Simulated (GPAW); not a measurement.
**Bi2Se3 (Paraguanajuatite): optical spectrum from first principles**

Wanted: where Bi2Se3 (Paraguanajuatite) starts to absorb, how strongly, and its refractive index.

Program: GPAW 26.7.0. Level of theory: DFT, RPBE, plane-wave PAW (GPAW data sets), scalar-relativistic, RPA, optical limit. Results are calculated unless marked as measured.

Most raw output is cut from this account.

### Step 1. Starting point

Symmetry: R-3m, No. 166, trigonal system. The conventional cell has a = 4.143 Å, b = 4.143 Å, c = 28.636 Å, α = 90.00°, β = 90.00°, γ = 120.00°. Nearest to Bi lie 6 Se at 2.85 to 3.07 Å. Nearest to Se lie 3 Bi at 2.85 Å. Se has 6 Bi at 3.07 Å nearest. Farther neighbours and most contacts between anions are not listed.

### Step 2. Ground state

First the ground state: is it a metal or has it a gap?

This step: DFT, RPBE, plane-wave PAW (GPAW data sets), scalar-relativistic, ground state (GPAW 26.7.0).

gs.py reads:

```python
from ase import Atoms
from ase.dft.bandgap import bandgap
from gpaw import GPAW, PW, FermiDirac

atoms = Atoms(['Bi', 'Bi', 'Se', 'Se', 'Se'],
              cell=[[2.07150000, 1.19598108, 9.54533333],
                    [-2.07150000, 1.19598108, 9.54533333],
                    [0.00000000, -2.39196217, 9.54533333]],
              scaled_positions=[[0.59920000, 0.59920000, 0.59920000],
                                [0.40080000, 0.40080000, 0.40080000],
                                [0.78830000, 0.78830000, 0.78830000],
                                [0.21170000, 0.21170000, 0.21170000],
                                [0.00000000, 0.00000000, 0.00000000]],
              pbc=[True, True, True])
atoms.calc = GPAW(mode=PW(400), xc='RPBE', kpts={'size': (6, 6, 6), 'gamma': True},
                  occupations=FermiDirac(0.05), maxiter=150, txt='gs.txt')
print('energy (eV)', atoms.get_potential_energy())
print('Fermi level (eV)', atoms.calc.get_fermi_level())
print('valence electrons', atoms.calc.get_number_of_electrons())
print('gap (eV)', bandgap(atoms.calc, output=None)[0])
print('direct gap (eV)', bandgap(atoms.calc, direct=True, output=None)[0])
atoms.calc.write('gs.gpw')
```

Launch:

```console
> OMP_NUM_THREADS=1 python gs.py
```

Wall time 8.3 min (1 thread of Arm Neoverse V1, shared host); peak memory 0.43 GiB.

Read-outs, printed or worked out from the files:

- energy: -19.75 eV
- Fermi energy: 6.153 eV
- gap on the k-mesh: 0.2735 eV
- direct gap on the mesh: 0.2735 eV
- electrons: 48

There is a gap, 0.27 eV on this mesh (points off the mesh can give less), so no carriers' term is needed.

### Step 3. Coarser mesh, 4×4×4

The spectrum is a sum over the zone, so the mesh is the first thing to converge.

This step: DFT, RPBE, plane-wave PAW (GPAW data sets), scalar-relativistic, bands at fixed density (GPAW 26.7.0).

nscf.py reads:

```python
from ase.dft.bandgap import bandgap
from gpaw import GPAW, FermiDirac

calc = GPAW('gs.gpw').fixed_density(kpts={'size': (4, 4, 4), 'gamma': True}, nbands=54, convergence={'bands': 48},
                                    occupations=FermiDirac(0.001), txt='nscf.txt')
print('gap (eV)', bandgap(calc, output=None)[0])
print('direct gap (eV)', bandgap(calc, direct=True, output=None)[0])
calc.write('full.gpw', mode='all')
```

Launch:

```console
> OMP_NUM_THREADS=1 python nscf.py
```

Wall time 5.3 min (1 thread); peak memory 0.4 GiB.

### Step 4. Dielectric function on the coarser mesh, 4×4×4

Transitions between filled and empty bands, summed over the zone, give the optical response, so mesh, band count and broadening shape it.

This step: DFT, RPBE, plane-wave PAW (GPAW data sets), scalar-relativistic, RPA, optical limit (GPAW 26.7.0).

df.py reads:

```python
from gpaw.response.df import DielectricFunction

df = DielectricFunction('full.gpw', frequencies={'type': 'nonlinear', 'domega0': 0.03, 'omega2': 8},
                        ecut=50,
                        eta=0.15,
                        nbands=48,
                        txt='df.txt')
for direction in ['x']:
    df.get_dielectric_function(xc='RPA', direction=direction, filename=f'df_{direction}.csv')
```

Launch:

```console
> OMP_NUM_THREADS=1 python df.py
```

Wall time 1.7 min (1 thread); peak memory 0.61 GiB.

Read-outs, printed or worked out from the files:

* electronic dielectric constant ε∞ along x: 20.13

Some rows of df_x.csv (energy; Re and Im without local fields; Re and Im with them):

```text
0.000000, 22.277338, -0.000000, 20.127951, -0.000000
0.366838, 22.892531, 0.546131, 20.671339, 0.482088
0.747880, 25.258152, 1.615490, 22.758387, 1.420671
1.143969, 29.894000, 7.637780, 27.010430, 6.689365
1.556014, 26.688178, 14.882144, 23.622424, 13.430641
1.984998, 31.397024, 25.291240, 27.644895, 21.632963
2.431988, 14.350608, 37.103747, 14.723945, 30.728696
2.898142, -7.505573, 28.012389, -4.323935, 26.247325
3.384719, -13.214159, 14.559939, -12.153272, 15.937794
3.893091, -6.853971, 8.415638, -6.354164, 8.411298
4.424758, -5.760001, 7.389197, -5.103563, 7.539984
4.981356, -4.020341, 3.789664, -4.438223, 3.830457
5.564682, -2.189028, 3.334382, -2.554020, 3.112448
6.176709, -0.654730, 2.561951, -1.321830, 2.129746
6.819608, 0.600276, 3.633525, -0.024431, 2.675809
7.495775, -0.021624, 5.819402, 0.339762, 3.762126
8.207861, -1.955997, 2.496189, -1.713556, 2.275813
8.958808, -1.000998, 3.489025, -0.456513, 2.456947
9.751884, -1.733218, 2.334213, -0.987537, 2.146890
10.590737, -1.353013, 1.537903, -0.981985, 1.486530
11.479449, -0.841076, 1.428638, -0.462386, 1.190970
```

Sum at mesh points, not converged in k; values under the direct gap are tails of Lorentzian lines. The Im ε, E ∥ x by photon energy; read off at these points:

```tsv
photon energy (eV)	Im ε, E ∥ x
0.00	0
0.50	0.717
1.00	3.48
1.50	13.6
2.00	22.7
2.13	31.0
2.50	33.1
2.59	34.1
3.00	24.6
3.50	12.0
4.00	8.38
4.50	7.22
5.00	3.75
5.50	3.20
6.00	2.39
6.50	2.67
7.00	2.89
7.50	3.78
8.00	3.34
8.50	1.96
9.00	2.45
9.50	2.57
10.00	2.12
10.50	1.50
11.00	1.12
11.50	1.18
```

The reflectivity at normal incidence, E ∥ x has structure finer than the step of the table below, so its rows give means over 0.5 eV, whole bins alone (the curve runs from 0 to 11.7 eV). Peaks (eV: height): 3.43: 68.3, 4.65: 61.9, 8.15: 44.3, 10.74: 39.8.

Sum at mesh points, not converged in k. The reflectivity at normal incidence, E ∥ x by photon energy; means over each step:

```tsv
photon energy (eV)	reflectivity at normal incidence, E ∥ x (%)
0.5	41.5
1.0	45.1
1.5	47.8
2.0	53.0
2.5	57.4
3.0	61.7
3.5	65.7
4.0	58.9
4.5	58.9
5.0	59.1
5.5	50.0
6.0	43.4
6.5	28.3
7.0	23.7
7.5	26.3
8.0	41.2
8.5	31.2
9.0	26.3
9.5	34.4
10.0	36.1
10.5	38.8
11.0	34.6
```

Sum at mesh points, not converged in k; values under the direct gap are tails of Lorentzian lines. Table of Im ε, E ∥ x by photon energy; read off at these points:

```tsv
photon energy (eV)	without local fields	with local fields
0.000	0	0
0.250	0.354	0.312
0.500	0.813	0.717
0.750	1.63	1.43
1.000	3.99	3.48
1.250	9.65	8.66
1.500	15.0	13.6
1.750	17.4	15.1
2.000	26.6	22.7
2.132	36.2	31.1
2.250	33.3	28.2
2.500	39.2	33.1
2.547	39.7	34.0
2.585	39.4	34.1
2.750	34.0	30.8
3.000	26.1	24.6
3.250	20.5	21.3
3.500	11.6	12.0
3.750	9.48	9.49
4.000	8.40	8.38
4.250	7.46	7.46
4.500	6.74	7.22
4.750	4.60	4.93
5.000	3.73	3.75
5.250	3.41	3.26
5.500	3.41	3.20
5.750	3.10	2.84
6.000	2.68	2.39
6.250	2.64	2.11
6.500	3.46	2.67
6.750	3.28	2.47
7.000	3.96	2.89
7.250	4.38	2.95
7.500	5.83	3.78
7.554	6.01	4.04
7.750	5.34	4.37
8.000	3.54	3.34
8.250	2.39	2.13
8.500	2.74	1.96
8.750	3.38	2.37
9.000	3.50	2.45
9.250	3.82	2.95
9.500	2.66	2.57
9.750	2.33	2.15
10.000	2.08	2.12
10.250	1.74	1.80
10.500	1.55	1.50
10.750	1.35	1.31
11.000	1.34	1.12
11.250	1.46	1.18
11.500	1.41	1.18
```

The loss function −Im 1/ε at q → 0, E ∥ x has structure finer than the step of the table below, so its rows give means over 0.5 eV, whole bins alone (the curve runs from 0 to 11.7 eV). Peaks (eV: height): 6.33: 0.417, 8.52: 0.469.

Sum at mesh points, not converged in k; values under the direct gap are tails of Lorentzian lines. Table of loss function −Im 1/ε at q → 0, E ∥ x by energy loss; means over each step:

```tsv
energy loss (eV)	loss function −Im 1/ε at q → 0, E ∥ x
0.5	0.00165
1.0	0.00592
1.5	0.0155
2.0	0.0200
2.5	0.0284
3.0	0.0376
3.5	0.0490
4.0	0.0791
4.5	0.0889
5.0	0.119
5.5	0.188
6.0	0.276
6.5	0.389
7.0	0.357
7.5	0.267
8.0	0.235
8.5	0.418
9.0	0.387
9.5	0.331
10.0	0.374
10.5	0.441
11.0	0.631
```

At chosen wavelengths:

```tsv
wavelength (nm)	n	k	R (%)	1/α
1550	4.82	0.172	43.2	715 nm
1064	5.24	0.686	46.8	123 nm
800	5.05	1.334	47.4	48 nm
532	4.80	2.822	53.8	15 nm
365	1.94	3.972	68.3	7.3 nm
308	1.49	2.805	57.6	8.7 nm
248	0.83	2.246	60.3	8.8 nm
```

Below the direct gap, k and the depth come from the tails of the Lorentzian lines, not from transitions.

### Step 5. Summary of results

| Quantity | Value |
| --- | --- |
| electronic dielectric constant ε∞ along x | 20.1 |

In words: At this level (RPBE, RPA) Bi2Se3 has ε∞ = 20.1 and n = 4.82 at 1550 nm. On the mesh the gap is 0.27 eV and the least direct gap 0.27 eV. Local fields change the static value along x from 22.28 to 20.13 (-10 %). Excitons and phonon-assisted transitions are missing; RPBE gaps are as a rule too small, which pulls the onset down and ε∞ up, while the missing spin-orbit coupling works the other way with such heavy atoms. Spin-orbit coupling is left out although heavy atoms are present. The curves end at 12 eV, about where the summed bands run out. The gap is small and seen on the mesh alone; bands may touch between the points, and no carriers' term was added. The sum runs over mesh points 0.44 Å⁻¹ apart with no interpolation, so peaks are partly noise of the mesh; over so small a direct gap single mesh points weigh heavily, so ε∞, n and their changes from run to run can be far off. Besides steps told in other documents, this task had 1 step that ran out of time; those not told in a step above aren't shown.

[Machine, clock and banner lines and Python warnings are left out of the logs.]

[Logs are printed without paths, hosts, clocks, repeated set-up lines and the standing remarks that a program may print on its own settings, such as how far it seeks lower states.]

[Hosts, paths, dates, database ids (printed as entryN), source tags and the programs' standing remarks are cut or masked in the printed files.]
